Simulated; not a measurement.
## The substitutional impurity Cl_P in GaP (F-43m) at charge +2

Wanted: the geometry of Cl_P at charge +2 in GaP (F-43m), and the states that it brings. We take a cell of 54 host atoms with 1 P taken out and 1 Cl put in.

Calculated with an electronic-structure code; plane-wave PAW DFT, r2SCAN and HSE06; relaxation and single points of a defect supercell at fixed charge in a uniform background.

Most raw output is cut from this account.

## Step 1: Set-up

The cell holds 54 atoms: 27 Ga, 26 P and 1 Cl. Its edges and angles: a = 11.565 Å, b = 11.565 Å, c = 11.565 Å, α = 60.0°, β = 60.0°, γ = 60.0°. It derives from GaP (space group F-43m). Nearest the centre at fractional (0.583, 0.583, 0.250): Cl26 at 0.00 Å, Ga33 at 2.36 Å, Ga45 at 2.36 Å, Ga49 at 2.36 Å, Ga51 at 2.36 Å, P8 at 3.85 Å, P20 at 3.85 Å, P10 at 3.85 Å. The cell carries charge +2.

Coordinates:

```xyz
54
Lattice="0.0000 8.1774 8.1774 8.1774 0.0000 8.1774 8.1774 8.1774 0.0000" Properties=species:S:1:pos:R:3 pbc="T T T"
Ga    0.0000    0.0000    0.0000
P     4.0887    4.0887    4.0887
Ga    2.7258    2.7258    0.0000
P     6.8145    6.8145    4.0887
Ga    5.4517    5.4517    0.0000
P     9.5404    9.5404    4.0887
Ga    2.7258    0.0000    2.7258
P     6.8145    4.0887    6.8145
Ga    5.4516    2.7258    2.7258
P     9.5403    6.8145    6.8145
Ga    8.1774    5.4517    2.7258
P    12.2662    9.5404    6.8145
Ga    5.4517    0.0000    5.4517
P     9.5404    4.0887    9.5404
Ga    8.1774    2.7258    5.4517
P    12.2662    6.8145    9.5404
Ga   10.9033    5.4517    5.4517
P    14.9920    9.5404    9.5404
Ga    0.0000    2.7258    2.7258
P     4.0887    6.8145    6.8145
Ga    2.7258    5.4516    2.7258
P     6.8145    9.5403    6.8145
Ga    5.4517    8.1774    2.7258
P     9.5404   12.2662    6.8145
Ga    2.7258    2.7258    5.4516
Cl    6.8145    6.8145    9.5403
Ga    5.4516    5.4516    5.4516
P     9.5403    9.5403    9.5403
Ga    8.1774    8.1774    5.4516
P    12.2662   12.2662    9.5403
Ga    5.4517    2.7258    8.1774
P     9.5404    6.8145   12.2662
Ga    8.1774    5.4516    8.1774
P    12.2662    9.5403   12.2662
Ga   10.9033    8.1774    8.1774
P    14.9920   12.2662   12.2662
Ga    0.0000    5.4517    5.4517
P     4.0887    9.5404    9.5404
Ga    2.7258    8.1774    5.4517
P     6.8145   12.2662    9.5404
Ga    5.4517   10.9033    5.4517
P     9.5404   14.9920    9.5404
Ga    2.7258    5.4517    8.1774
P     6.8145    9.5404   12.2662
Ga    5.4516    8.1774    8.1774
P     9.5403   12.2662   12.2662
Ga    8.1774   10.9033    8.1774
P    12.2662   14.9920   12.2662
Ga    5.4517    5.4517   10.9033
P     9.5404    9.5404   14.9920
Ga    8.1774    8.1774   10.9033
P    12.2662   12.2662   14.9920
Ga   10.9033   10.9033   10.9033
P    14.9920   14.9920   14.9920
```

Known beforehand: the electronic dielectric constant, 10.68, and the static one, 12.72, computed on the host (DFPT, PBEsol).

The cell's shortest repeat is 11.6 Å.

## Step 2: Relaxing the atoms, r2SCAN

Each atom starts 0.05 Å or so off its site in a random direction: a symmetric start keeps its symmetry, and would miss off-centre moves and Jahn–Teller distortions. Forces are taken on a 2×2×2 shifted mesh. The cell holds 2 electrons fewer than the neutral one, with a uniform background that keeps it neutral on the whole.

File qp2.relax/input.yaml:

```yaml
crystal:
  lattice:
    - [0.0, 2.7258125, 2.7258125]
    - [2.7258125, 0.0, 2.7258125]
    - [2.7258125, 2.7258125, 0.0]
  atoms:
    - { symbol: Ga, position: [0.0, 0.0, 0.0] }
    - { symbol: P, position: [0.75, 0.75, 0.75] }
  supercell: [3, 3, 3]
  defects: [{ substitution: { at: 25, symbol: Cl } }]
total_charge: 2
basis:
  ecutwfc: 500
  xc_grid: 2
hamiltonian:
  xc: r2scan
  pseudopotentials: { kind: paw, paw: { folder: soft_1 } }
kpoints:
  mp_grid: { grid: [2, 2, 2], shift: [0.5, 0.5, 0.5] }
scf:
  occupations: { method: fixed }
  max_iter: 60
output:
  forces: true
  charged_corrections:
    epsilon: 10.68
    static_epsilon: 12.72
    defect_position: [0.583333, 0.583333, 0.25]
relax:
  f_tol: 0.02
  max_steps: 60
  random_displacement: { amplitude: 0.05, seed: 7306 }
checkpoint:
  write: "../qp2.relax.run"
  compress: false
  write_wavefunctions: true
  write_every: 100000
```

Started as:

```bash
dft run input.yaml --threads 32 --pin off --max-ram 84787MiB --backend cuda --events-out ev --progress --plain --runs-dir out --max-vram 78GiB
```

The job ended after 8.2 s (1 × NVIDIA GB200 with 32 threads of Arm Neoverse V2, shared host; peak memory 3 GiB).

The steps of the relaxation:

| step | energy less that of the first step (eV) | largest force component (eV/Å) |
| --- | --- | --- |
| 1 | 0.0000 | 2.2185 |
| 2 | -1.9424 | 0.7626 |
| 3 | -2.2857 | 0.0472 |
| 4 | -2.2889 | 0.0078 |

The atoms that moved most (Å, from the sites as typed, ahead of the random displacement, the mean shift of all atoms taken out):

| atom | dx | dy | dz | length |
| --- | --- | --- | --- | --- |
| Ga49 | -0.175 | -0.176 | 0.175 | 0.303 |
| Ga45 | -0.174 | 0.173 | -0.174 | 0.301 |
| Ga33 | 0.173 | -0.173 | -0.174 | 0.300 |
| Ga51 | 0.173 | 0.173 | 0.173 | 0.300 |
| P30 | -0.014 | -0.014 | -0.032 | 0.038 |
| P20 | -0.013 | -0.032 | -0.014 | 0.037 |
| P8 | -0.032 | -0.013 | -0.014 | 0.037 |
| P48 | -0.013 | 0.032 | 0.014 | 0.037 |

The largest force component ends at 0.0078 eV/Å, within the tolerance of 0.02 eV/Å. The energy fell by 2.29 eV, counted from the randomly displaced start.

Neighbours of Cl26 at the end:

| atom | distance (Å) |
| --- | --- |
| Ga51 | 2.658 |
| Ga33 | 2.661 |
| Ga45 | 2.662 |
| Ga49 | 2.666 |
| P28 | 3.871 |
| P44 | 3.872 |
| P10 | 3.872 |
| P22 | 3.872 |
| P32 | 3.872 |
| P14 | 3.873 |
| P38 | 3.874 |
| P36 | 3.875 |
| P48 | 3.875 |
| P8 | 3.876 |
| P20 | 3.876 |
| P30 | 3.878 |

## Step 3: Single point

This run also reports how far each state near the gap is spread.

File qp2.semi/input.yaml:

```yaml
crystal:
  checkpoint: "../qp2.relax.run"
  host: checkpoint
total_charge: 2
basis:
  ecutwfc: 500
  xc_grid: 2
hamiltonian:
  xc: r2scan
  pseudopotentials: { kind: paw, paw: { folder: soft_1 } }
kpoints:
  mp_grid: { grid: [2, 2, 2], shift: [0.5, 0.5, 0.5] }
scf:
  occupations: { method: fixed }
  max_iter: 60
output:
  forces: true
  charged_corrections:
    epsilon: 10.68
    static_epsilon: 12.72
    defect_position: [0.583333, 0.583333, 0.25]
  eigenvalues: true
  eigenstates: { localisation: true }
checkpoint:
  read: "../qp2.relax.run"
  write: "../qp2.semi.run"
  compress: false
  write_wavefunctions: false
  write_every: 100000
```

Wall time 3.4 s (1 × NVIDIA GB200 with 32 threads); peak memory 2.1 GiB; 28 s of CPU time.

States next to the filling edge at the first k-point, on the run's own zero (eigenstates.tsv). The participation number counts the atoms that a state is spread over, of 54; bands count from 0.

| spin | band | energy (eV) | occupation | participation | largest share on | share |
| --- | --- | --- | --- | --- | --- | --- |
| both | 237 | 5.932 | 2.00 | 39.5 | P36 | 0.04 |
| both | 238 | 5.952 | 2.00 | 39.0 | P52 | 0.05 |
| both | 239 | 6.127 | 2.00 | 42.6 | P52 | 0.04 |
| both | 240 | 6.127 | 2.00 | 42.6 | P52 | 0.04 |
| both | 241 | 6.678 | 2.00 | 38.2 | P50 | 0.04 |
| both | 242 | 6.678 | 2.00 | 38.2 | P4 | 0.04 |
| both | 243 | 8.319 | 0.00 | 16.7 | Ga49 | 0.11 |
| both | 244 | 8.954 | 0.00 | 36.5 | Ga51 | 0.09 |
| both | 245 | 9.020 | 0.00 | 48.8 | Ga51 | 0.04 |
| both | 246 | 9.025 | 0.00 | 49.4 | Ga49 | 0.05 |
| both | 247 | 9.026 | 0.00 | 49.2 | Ga33 | 0.05 |

Under r2SCAN at the first k-point of a 2×2×2 shifted mesh, the highest filled state is spread over 38 of 54 atoms, and the lowest empty one, 1.64 eV above it, is spread over 17 of 54 atoms.

## Step 4: Single point, HSE06

Exact exchange opens the gap and lessens the self-interaction that spreads bound carriers; this run is a single point, since a relaxation would cost many times more. This run also reports how far each state near the gap is spread.

qp2.hybm/input.yaml, as its differences from qp2.semi/input.yaml of step 3:

```diff
@@ -5,6 +5,6 @@
 basis:
-  ecutwfc: 500
+  ecutwfc: 420
   xc_grid: 2
 hamiltonian:
-  xc: r2scan
+  xc: hse06
   pseudopotentials: { kind: paw, paw: { folder: soft_1 } }
@@ -24,4 +24,3 @@
 checkpoint:
-  read: "../qp2.relax.run"
-  write: "../qp2.semi.run"
+  write: "../qp2.hybm.run"
   compress: false
```

Run time: 22 s. Hardware: 1 × NVIDIA GB200 with 32 threads; peak memory 4.1 GiB; 1.9 min of CPU time.

Under HSE06 at a 2×2×2 shifted mesh the largest force component on this structure is 0.01 eV/Å.

Under HSE06 at the first k-point of a 2×2×2 shifted mesh, the highest filled state is spread over 38 of 54 atoms, and the lowest empty one, 2.09 eV above it, is spread over 17 of 54 atoms.

## Step 5: A twin run

The same structure is run with another model, to see what that does to the forces and levels; the change is named below.

File qp2.semi.try0/input.yaml:

```yaml
crystal:
  lattice:
    - [0.0, 8.1774375, 8.1774375]
    - [8.1774375, 0.0, 8.1774375]
    - [8.1774375, 8.1774375, 0.0]
  atoms:
    - { symbol: Ga, position: [0.000807, -0.000684, -0.000112] }
    - { symbol: P, position: [0.250864, 0.2494, 0.249505] }
[... 5 atom lines left out ...]
    - { symbol: P, position: [0.251045, 0.580626, 0.248065] }
[... 1 atom line left out ...]
    - { symbol: P, position: [0.251037, 0.580696, 0.586881] }
[... 3 atom lines left out ...]
    - { symbol: P, position: [0.251102, 0.919415, 0.248115] }
[... 11 atom lines left out ...]
    - { symbol: Cl, position: [0.584052, 0.582641, 0.250254] }
[... 1 atom line left out ...]
    - { symbol: P, position: [0.582156, 0.580689, 0.586895] }
[... 1 atom line left out ...]
    - { symbol: P, position: [0.5821, 0.580611, 0.916963] }
[... 1 atom line left out ...]
    - { symbol: P, position: [0.582166, 0.91948, 0.248102] }
    - { symbol: Ga, position: [0.302255, 0.676476, 0.343948] }
[... 2 atom lines left out ...]
    - { symbol: P, position: [0.58217, 0.919499, 0.916964] }
[... 8 atom lines left out ...]
    - { symbol: Ga, position: [0.678004, 0.300707, 0.343938] }
[... 3 atom lines left out ...]
    - { symbol: Ga, position: [0.678077, 0.676611, -0.032126] }
[... 1 atom line left out ...]
    - { symbol: Ga, position: [0.677955, 0.676512, 0.343938] }
[... 2 atom lines left out ...]
    - { symbol: P, position: [0.918202, 0.916722, 0.9159] }
  host:
    repeats: [3, 3, 3]
    atoms:
      - { symbol: Ga, position: [0.0, 0.0, 0.0] }
      - { symbol: P, position: [0.75, 0.75, 0.75] }
total_charge: 2
basis:
  ecutwfc: 500
  xc_grid: 2
hamiltonian:
  xc: revpbe
  pseudopotentials: { kind: paw, paw: { folder: soft_1 } }
kpoints:
  mp_grid: { grid: [2, 2, 2], shift: [0.5, 0.5, 0.5] }
scf:
  occupations: { method: fixed }
  initial_density: { chi_scale: 0.1 }
  max_iter: 60
output:
  forces: true
  charged_corrections:
    epsilon: 10.68
    static_epsilon: 12.72
    defect_position: [0.583333, 0.583333, 0.25]
  eigenvalues: true
```

Elapsed: 3.4 s, on 1 × NVIDIA GB200 with 32 threads; peak memory 1.5 GiB; 11 s of CPU time.

The change under test: hamiltonian.xc = "revpbe" (was "r2scan") and scf.initial_density.chi_scale = 0.1. Keys that steer the run, such as step limits, occupations and the start, can differ too, as the input shows.

With another functional, other potentials or another cell content the total energies don't compare. The largest force component is 0.061 eV/Å.

From the caveats of place-levels on the HSE06 run of this state at a 2×2×2 shifted mesh, each cut to its opening words:

- charge +2: how wide its charge is, is not read beside other atoms or cores, and a band state would take no correction
- charge +2: its alignment with the host at atomic sites is doubtful: the mean over the far sites moves by -0.0868 eV from their farther parts to their nearer, more than [...]

## Step 6: Results

```json
{
 "charge": "+2",
 "total moment": "none, the run has no spin polarisation",
 "energy gained in the first finished relaxation of this state as set up": "2.29 eV, from the randomly displaced start",
 "largest displacement from the ideal sites (r2SCAN)": "0.30 Å",
 "neighbours of Cl26 (r2SCAN)": "Ga 2.66, Ga 2.66, Ga 2.66, Ga 2.67, P 3.87, P 3.87, P 3.87, P 3.87, P 3.87, P 3.87, P 3.87, P 3.88, P 3.88, P 3.88 Å",
 "correction by place-levels, image charge and alignment (HSE06)": "0.58 eV",
 "move of Cl26 off its site": "0.00 Å",
 "highest filled state at the first k-point (r2SCAN, 2×2×2 shifted mesh)": "spread over 38 of 54 atoms",
 "lowest empty state at the first k-point (r2SCAN, 2×2×2 shifted mesh)": "1.64 eV above it, spread over 17 of 54 atoms",
 "highest filled state at the first k-point (HSE06, 2×2×2 shifted mesh)": "spread over 38 of 54 atoms",
 "lowest empty state at the first k-point (HSE06, 2×2×2 shifted mesh)": "2.09 eV above it, spread over 17 of 54 atoms"
}
```

At charge +2 the cell relaxes by 2.29 eV from its start (a figure that depends in part on that start) in its first finished relaxation; after the last one (r2SCAN) atoms stand up to 0.30 Å from the ideal sites; at the first k-point (r2SCAN, 2×2×2 shifted mesh) the highest filled state is spread over 38 of 54 atoms and the lowest empty one lies 1.64 eV above it. place-levels (HSE06) holds charge +2 at 0 μB, and puts (+2/+1) at 1.61 eV above the valence top, with a gap of 2.29 eV. The energy fell by 2.289 eV from the randomly displaced start; against the sites as typed, Ga49 ends farthest off, by 0.30 Å, once the mean shift is taken out. Limits (r2SCAN results): r2SCAN makes the gap too small and tends to spread out bound carriers.

[Logs are printed without paths, hosts, clocks, repeated set-up lines and the standing remarks that a program may print on its own settings, such as how far it seeks lower states.]

[Hosts, paths, dates, database ids (printed as entryN), source tags and the programs' standing remarks are cut or masked in the printed files.]

[A defect's name tells the site on which it was built; relaxed atoms can leave that site.]

[For some hosts the program warned that the k-mesh of the response run may be too coarse for force constants and the static dielectric constant; such warnings are not shown here.]
